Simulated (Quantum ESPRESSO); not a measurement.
# AgBr: band edges, effective masses and transport, part 3 of 5

Aim: where do the bands of AgBr have their extrema, how heavy are electrons and holes, and what Seebeck coefficient follows?

Quantum ESPRESSO 7.5; DFT LDA, scalar-relativistic, plane waves, PseudoDojo norm-conserving pseudopotentials.

So far, gap on the ground-state mesh (eV): step 2 (a first look on a coarse mesh) 0.375; step 3 (relaxing the structure) 0.380. The relaxed cell has a = 5.583 Å (conventional setting).

The database entry behind the starting cell differs from later determinations by our own check (about 0.6 % short of the room-temperature cell), so it need not match the best structure at ambient conditions.

## (4) Ground state

The self-consistent density of the unstrained cell, on which its band runs build.

File scf.in:

```
&CONTROL
  calculation = 'scf'
  prefix      = 'x'
  outdir      = './tmp'
  pseudo_dir  = './pseudo'
  tprnfor     = .true.
  tstress     = .true.
/
&SYSTEM
  ibrav       = 0
  nat         = 2
  ntyp        = 2
  ecutwfc     = 86.0
  occupations = 'fixed'
  nbnd        = 15
/
&ELECTRONS
  conv_thr         = 1.0d-12
  mixing_beta      = 0.7
  electron_maxstep = 100
/
ATOMIC_SPECIES
 Ag    107.8682  Ag.upf
 Br     79.9040  Br.upf
CELL_PARAMETERS angstrom
     0.000000000    2.791655800    2.791655800
     2.791655800    0.000000000    2.791655800
     2.791655800    2.791655800    0.000000000
ATOMIC_POSITIONS crystal
 Ag     0.000000000   0.000000000   0.000000000
 Br     0.500000000   0.500000000   0.500000000
K_POINTS automatic
 10 10 10 0 0 0
```

Run with:

```sh
$ OMP_NUM_THREADS=1 mpirun -n 4 pw.x -nk 4 -in scf.in > scf.out
```

The program printed:

```text
[banner, memory and clock lines left out]
Program PWSCF v.7.5

     Message from routine setup:
     using ibrav=0 with symmetry is DISCOURAGED, use correct ibrav instead

     G-vector sticks info

     bravais-lattice index     =            0
     lattice parameter (alat)  =       7.4606  a.u.
     unit-cell volume          =     293.6380 (a.u.)^3
     number of atoms/cell      =            2
     number of atomic types    =            2
     number of electrons       =        26.00
     number of Kohn-Sham states=           15
     kinetic-energy cutoff     =      86.0000  Ry
     charge density cutoff     =     344.0000  Ry
     scf convergence threshold =      1.0E-12
     mixing beta               =       0.7000
     number of iterations used =            8  plain     mixing
     Exchange-correlation= SLA  PW   NOGX NOGC
                           (   1   4   0   0   0   0   0)

     celldm(1)=   7.460634  celldm(2)=   0.000000  celldm(3)=   0.000000
     celldm(4)=   0.000000  celldm(5)=   0.000000  celldm(6)=   0.000000

     crystal axes: (cart. coord. in units of alat)
               a(1) = (   0.000000   0.707107   0.707107 )
               a(2) = (   0.707107   0.000000   0.707107 )
               a(3) = (   0.707107   0.707107   0.000000 )

     reciprocal axes: (cart. coord. in units 2 pi/alat)
               b(1) = ( -0.707107  0.707107  0.707107 )
               b(2) = (  0.707107 -0.707107  0.707107 )
               b(3) = (  0.707107  0.707107 -0.707107 )

     PseudoPot. # 1 for Ag read from file:
     ./pseudo/Ag.upf
     Pseudo is Norm-conserving + core correction, Zval = 19.0
     Using radial grid of 1484 points,  6 beta functions with:
                l(1) =   0
                l(2) =   0
                l(3) =   1
                l(4) =   1
                l(5) =   2
                l(6) =   2

     PseudoPot. # 2 for Br read from file:
     ./pseudo/Br.upf
     Pseudo is Norm-conserving + core correction, Zval =  7.0
     Using radial grid of 1084 points,  6 beta functions with:
                l(1) =   0
                l(2) =   0
                l(3) =   1
                l(4) =   1
                l(5) =   2
                l(6) =   2

     atomic species   valence    mass     pseudopotential
     Ag               19.00   107.86820     Ag( 1.00)
     Br                7.00    79.90400     Br( 1.00)

     48 Sym. Ops., with inversion, found

   Cartesian axes

     site n.     atom                  positions (alat units)
         1        Ag     tau(   1) = (   0.0000000   0.0000000   0.0000000  )
         2        Br     tau(   2) = (   0.7071068   0.7071068   0.7071068  )

     number of k points=    47
                       cart. coord. in units 2pi/alat
        k(    1) = (   0.0000000   0.0000000   0.0000000), wk =   0.0020000
        k(    2) = (   0.0707107   0.0707107  -0.0707107), wk =   0.0160000
        k(    3) = (   0.1414214   0.1414214  -0.1414214), wk =   0.0160000
        k(    4) = (   0.2121320   0.2121320  -0.2121320), wk =   0.0160000
        k(    5) = (   0.2828427   0.2828427  -0.2828427), wk =   0.0160000
        k(    6) = (  -0.3535534  -0.3535534   0.3535534), wk =   0.0080000
        k(    7) = (   0.1414214  -0.0000000   0.0000000), wk =   0.0120000
        k(    8) = (   0.2121320   0.0707107  -0.0707107), wk =   0.0480000
        k(    9) = (   0.2828427   0.1414214  -0.1414214), wk =   0.0480000
        k(   10) = (   0.3535534   0.2121320  -0.2121320), wk =   0.0480000
        k(   11) = (  -0.2828427  -0.4242641   0.4242641), wk =   0.0480000
        k(   12) = (  -0.2121320  -0.3535534   0.3535534), wk =   0.0480000
        k(   13) = (  -0.1414214  -0.2828427   0.2828427), wk =   0.0480000
        k(   14) = (  -0.0707107  -0.2121320   0.2121320), wk =   0.0480000
        k(   15) = (   0.0000000  -0.1414214   0.1414214), wk =   0.0240000
        k(   16) = (   0.2828427  -0.0000000   0.0000000), wk =   0.0120000
[...]
k(   40) = (   0.0000000  -0.2828427   0.4242641), wk =   0.0480000
        k(   41) = (  -0.1414214  -0.5656854   0.7071068), wk =   0.0480000
        k(   42) = (  -0.0707107  -0.4949747   0.6363961), wk =   0.0960000
        k(   43) = (   0.0000000  -0.4242641   0.5656854), wk =   0.0480000
        k(   44) = (  -0.7071068   0.1414214   0.0000000), wk =   0.0240000
        k(   45) = (  -0.1414214  -0.4242641   0.7071068), wk =   0.0480000
        k(   46) = (  -0.0707107  -0.3535534   0.6363961), wk =   0.0480000
        k(   47) = (  -0.7071068   0.2828427   0.0000000), wk =   0.0240000

     Dense  grid:    31415 G-vectors     FFT dimensions: (  45,  45,  45)

     Initial potential from superposition of free atoms

     starting charge      25.9997, renormalised to      26.0000
     Starting wfcs are   14 randomized atomic wfcs +    1 random wfcs

     per-process dynamical memory:    32.6 Mb

     Self-consistent Calculation

     iteration #  1     ecut=    86.00 Ry     beta= 0.70
     Davidson diagonalization with overlap
     ethr =  1.00E-02,  avg # of iterations =  3.8

     Threshold (ethr) on eigenvalues was too large:
     Diagonalizing with lowered threshold

     Davidson diagonalization with overlap
     ethr =  9.04E-05,  avg # of iterations =  3.9

     total energy              =    -341.56255942 Ry
     estimated scf accuracy    <       0.02423429 Ry

     iteration #  2     ecut=    86.00 Ry     beta= 0.70
     Davidson diagonalization with overlap
     ethr =  9.32E-05,  avg # of iterations =  2.1

     total energy              =    -341.56940708 Ry
     estimated scf accuracy    <       0.02188687 Ry

     iteration #  3     ecut=    86.00 Ry     beta= 0.70
     Davidson diagonalization with overlap
     ethr =  8.42E-05,  avg # of iterations =  2.0

     total energy              =    -341.57389453 Ry
     estimated scf accuracy    <       0.00009714 Ry

     iteration #  4     ecut=    86.00 Ry     beta= 0.70
     Davidson diagonalization with overlap
     ethr =  3.74E-07,  avg # of iterations =  2.7

     total energy              =    -341.57392221 Ry
     estimated scf accuracy    <       0.00001469 Ry

     iteration #  5     ecut=    86.00 Ry     beta= 0.70
     Davidson diagonalization with overlap
     ethr =  5.65E-08,  avg # of iterations =  2.0

     total energy              =    -341.57392349 Ry
     estimated scf accuracy    <       0.00000090 Ry

     iteration #  6     ecut=    86.00 Ry     beta= 0.70
     Davidson diagonalization with overlap
     ethr =  3.45E-09,  avg # of iterations =  2.0

     total energy              =    -341.57392377 Ry
[...]
6.1440   6.1440   7.1487   7.1487   7.1487   9.7720  19.2362

          k = 0.0707 0.0707-0.0707 (  3903 PWs)   bands (ev):

   -80.9281 -44.5221 -44.5218 -44.5218  -6.2750   5.8218   5.8218   5.8981
     6.1766   6.1766   6.8163   7.5260   7.5260  10.4378  18.1072

          k = 0.1414 0.1414-0.1414 (  3921 PWs)   bands (ev):

   -80.9281 -44.5228 -44.5219 -44.5219  -6.1389   5.0570   5.3349   5.3349
     6.2701   6.2701   6.6850   8.1661   8.1661  11.6173  16.8333

          k = 0.2121 0.2121-0.2121 (  3924 PWs)   bands (ev):

   -80.9280 -44.5236 -44.5221 -44.5221  -5.9598   4.1575   4.9380   4.9380
     6.3898   6.3898   6.7615   8.7742   8.7742  12.5030  16.1103

          k = 0.2828 0.2828-0.2828 (  3918 PWs)   bands (ev):

   -80.9280 -44.5243 -44.5222 -44.5222  -5.8045   3.5290   4.6863   4.6863
     6.4904   6.4904   6.8690   9.2223   9.2223  12.7026  16.1356

          k =-0.3536-0.3536 0.3536 (  3906 PWs)   bands (ev):

   -80.9280 -44.5246 -44.5222 -44.5222  -5.7424   3.3044   4.6004   4.6004
     6.5297   6.5297   6.9182   9.3917   9.3917  12.6513  16.2830

          k = 0.1414-0.0000 0.0000 (  3927 PWs)   bands (ev):

   -80.9281 -44.5220 -44.5219 -44.5219  -6.2594   5.4309   6.0407   6.0407
     6.1067   6.1628   7.2290   7.2290   7.3311  10.7079  18.2614

          k = 0.2121 0.0707-0.0707 (  3926 PWs)   bands (ev):

   -80.9281 -44.5226 -44.5220 -44.5220  -6.1551   4.8943   5.6643   5.6780
     6.1634   6.2728   6.8551   7.5608   7.9958  11.7167  17.0461

          k = 0.2828 0.1414-0.1414 (  3948 PWs)   bands (ev):

   -80.9280 -44.5233 -44.5222 -44.5221  -5.9942   4.3078   5.0828   5.2192
     6.2687   6.4046   6.7896   8.1112   8.6209  12.6911  15.7549

          k = 0.3536 0.2121-0.2121 (  3944 PWs)   bands (ev):

   -80.9280 -44.5241 -44.5222 -44.5222  -5.8336   3.7497   4.7246   4.8664
     6.3931   6.5056   6.8481   8.6681   8.9890  13.1432  14.9986

          k =-0.2828-0.4243 0.4243 (  3958 PWs)   bands (ev):

   -80.9280 -44.5245 -44.5224 -44.5223  -5.7406   3.4373   4.6083   4.6652
     6.4911   6.5392   6.8977   9.0077   9.1236  13.1527  14.8126

          k =-0.2121-0.3536 0.3536 (  3946 PWs)   bands (ev):

   -80.9280 -44.5244 -44.5224 -44.5222  -5.7597   3.4937   4.6285   4.7000
     6.4946   6.5152   6.8887   8.7239   9.3466  13.1690  15.0269

          k =-0.1414-0.2828 0.2828 (  3932 PWs)   bands (ev):

   -80.9280 -44.5238 -44.5223 -44.5221  -5.8814   3.9075   4.7534   4.9878
     6.3943   6.4580   6.8349   8.2553   9.2290  13.0745  15.4948

          k =-0.0707-0.2121 0.2121 (  3940 PWs)   bands (ev):

   -80.9281 -44.5231 -44.5222 -44.5219  -6.0496   4.5614   5.0241   5.4359
     6.2808   6.3599   6.8124   7.7079   8.7915  12.3585  16.3763

          k = 0.0000-0.1414 0.1414 (  3931 PWs)   bands (ev):

   -80.9281 -44.5224 -44.5220 -44.5218  -6.1973   5.2863   5.4066   5.8388
     6.1986   6.2566   6.9190   7.2841   8.1646  11.2554  17.5259

          k = 0.2828-0.0000 0.0000 (  3951 PWs)   bands (ev):

   -80.9281 -44.5227 -44.5222 -44.5222  -6.0931   4.5357   5.8930   5.8930
     6.0168   6.2123   7.2876   7.2876   7.4529  12.3552  16.2875

          k = 0.3536 0.0707-0.0707 (  3957 PWs)   bands (ev):

[...]
k = 0.4243 0.1414-0.1414 (  3970 PWs)   bands (ev):

[...]
k =-0.2121-0.4950 0.4950 (  3961 PWs)   bands (ev):

[...]
k =-0.1414-0.4243 0.4243 (  3959 PWs)   bands (ev):

[...]
k =-0.0707-0.3536 0.3536 (  3947 PWs)   bands (ev):

[...]
k = 0.0000-0.2828 0.2828 (  3937 PWs)   bands (ev):

[...]
k = 0.4243 0.0000-0.0000 (  3960 PWs)   bands (ev):

[...]
k = 0.4950 0.0707-0.0707 (  3965 PWs)   bands (ev):

[...]
k =-0.1414-0.5657 0.5657 (  3965 PWs)   bands (ev):

[...]
k =-0.0707-0.4950 0.4950 (  3956 PWs)   bands (ev):

[...]
k =-0.0000-0.4243 0.4243 (  3963 PWs)   bands (ev):

[...]
k = 0.5657-0.0000 0.0000 (  3988 PWs)   bands (ev):

[...]
k =-0.0707-0.6364 0.6364 (  3970 PWs)   bands (ev):

[...]
k = 0.0000-0.5657 0.5657 (  3949 PWs)   bands (ev):

[...]
k =-0.7071 0.0000 0.0000 (  3984 PWs)   bands (ev):

[...]
k = 0.2828 0.1414 0.0000 (  3949 PWs)   bands (ev):

[...]
k = 0.3536 0.2121-0.0707 (  3952 PWs)   bands (ev):

[...]
k =-0.2828-0.4243 0.5657 (  3948 PWs)   bands (ev):

[...]
k =-0.2121-0.3536 0.4950 (  3958 PWs)   bands (ev):

[...]
k = 0.4243 0.1414-0.0000 (  3958 PWs)   bands (ev):

[...]
k =-0.2121-0.4950 0.6364 (  3964 PWs)   bands (ev):

[...]
k =-0.1414-0.4243 0.5657 (  3961 PWs)   bands (ev):

[...]
k =-0.0707-0.3536 0.4950 (  3962 PWs)   bands (ev):

[...]
k = 0.0000-0.2828 0.4243 (  3954 PWs)   bands (ev):

   -80.9280 -44.5238 -44.5230 -44.5223  -5.7852   3.9127   4.7385   5.0914
     6.4095   6.5229   7.0460   7.1832   8.9479  13.8296  14.6438

          k =-0.1414-0.5657 0.7071 (  3980 PWs)   bands (ev):

   -80.9280 -44.5241 -44.5229 -44.5228  -5.7445   4.2184   5.2420   5.4088
     6.2982   6.5517   6.8840   6.9033   7.5675  11.5622  16.3302

          k =-0.0707-0.4950 0.6364 (  3955 PWs)   bands (ev):

   -80.9280 -44.5240 -44.5232 -44.5228  -5.6958   4.4137   4.8157   5.1272
     6.3869   6.6167   6.7743   7.0632   7.5992  12.0539  16.2307

          k = 0.0000-0.4243 0.5657 (  3958 PWs)   bands (ev):

   -80.9280 -44.5237 -44.5236 -44.5227  -5.6828   4.2985   4.6844   4.8684
     6.4477   6.5785   6.8974   7.0376   8.0706  12.8445  15.7959

          k =-0.7071 0.1414 0.0000 (  3962 PWs)   bands (ev):

   -80.9280 -44.5242 -44.5230 -44.5229  -5.7032   4.4639   5.2488   5.3971
     6.4245   6.6596   6.6694   6.6989   7.1773  11.1989  16.2572

          k =-0.1414-0.4243 0.7071 (  3967 PWs)   bands (ev):

   -80.9280 -44.5239 -44.5233 -44.5227  -5.7026   4.1958   4.7686   4.9865
     6.5032   6.5576   6.9321   6.9849   8.0199  12.9802  15.7540

          k =-0.0707-0.3536 0.6364 (  3954 PWs)   bands (ev):

   -80.9280 -44.5238 -44.5235 -44.5228  -5.6796   4.3435   4.7588   4.8115
     6.5298   6.5843   6.8013   7.0973   7.7899  13.2194  15.6774

          k =-0.7071 0.2828 0.0000 (  3956 PWs)   bands (ev):

   -80.9280 -44.5239 -44.5234 -44.5229  -5.6773   4.6362   4.6418   4.9580
     6.6597   6.6964   6.6976   6.7573   7.4945  12.7110  16.5991

     highest occupied, lowest unoccupied level (ev):     9.3917    9.7720

!    total energy              =    -341.57392380 Ry
     estimated scf accuracy    <          3.7E-13 Ry

     The total energy is the sum of the following terms:
     one-electron contribution =    -180.04558138 Ry
     hartree contribution      =     100.57646875 Ry
     xc contribution           =     -56.46773079 Ry
     ewald contribution        =    -205.63708037 Ry

     convergence has been achieved in  10 iterations

     Forces acting on atoms (cartesian axes, Ry/au):

     atom    1 type  1   force =     0.00000000    0.00000000   -0.00000000
     atom    2 type  2   force =     0.00000000   -0.00000000    0.00000000

     Total force =     0.000000     Total SCF correction =     0.000000

     Computing stress (Cartesian axis) and pressure

          total   stress  (Ry/bohr**3)                   (kbar)     P=       -0.12
  -0.00000081  -0.00000000  -0.00000000           -0.12       -0.00       -0.00
  -0.00000000  -0.00000081  -0.00000000           -0.00       -0.12       -0.00
  -0.00000000  -0.00000000  -0.00000081           -0.00       -0.00       -0.12

     XML data file, charge density, pseudopotentials, collected wavefunctions
```

It took 15 s on 4 MPI ranks of Arm Neoverse V1, shared host; peak memory 0.08 GiB; 61 s of CPU time.

At this level the gap is 0.38 eV on the k-mesh of the self-consistent run, which can miss the band edges.

[end of part 3 of 5]

[Launcher and loader lines and one remark on files are left out of these logs.]

[Logs are printed without paths, hosts, clocks, repeated set-up lines and the standing remarks that a program may print on its own settings, such as how far it seeks lower states.]

[Hosts, paths, dates, database ids (printed as entryN), source tags and the programs' standing remarks are cut or masked in the printed files.]
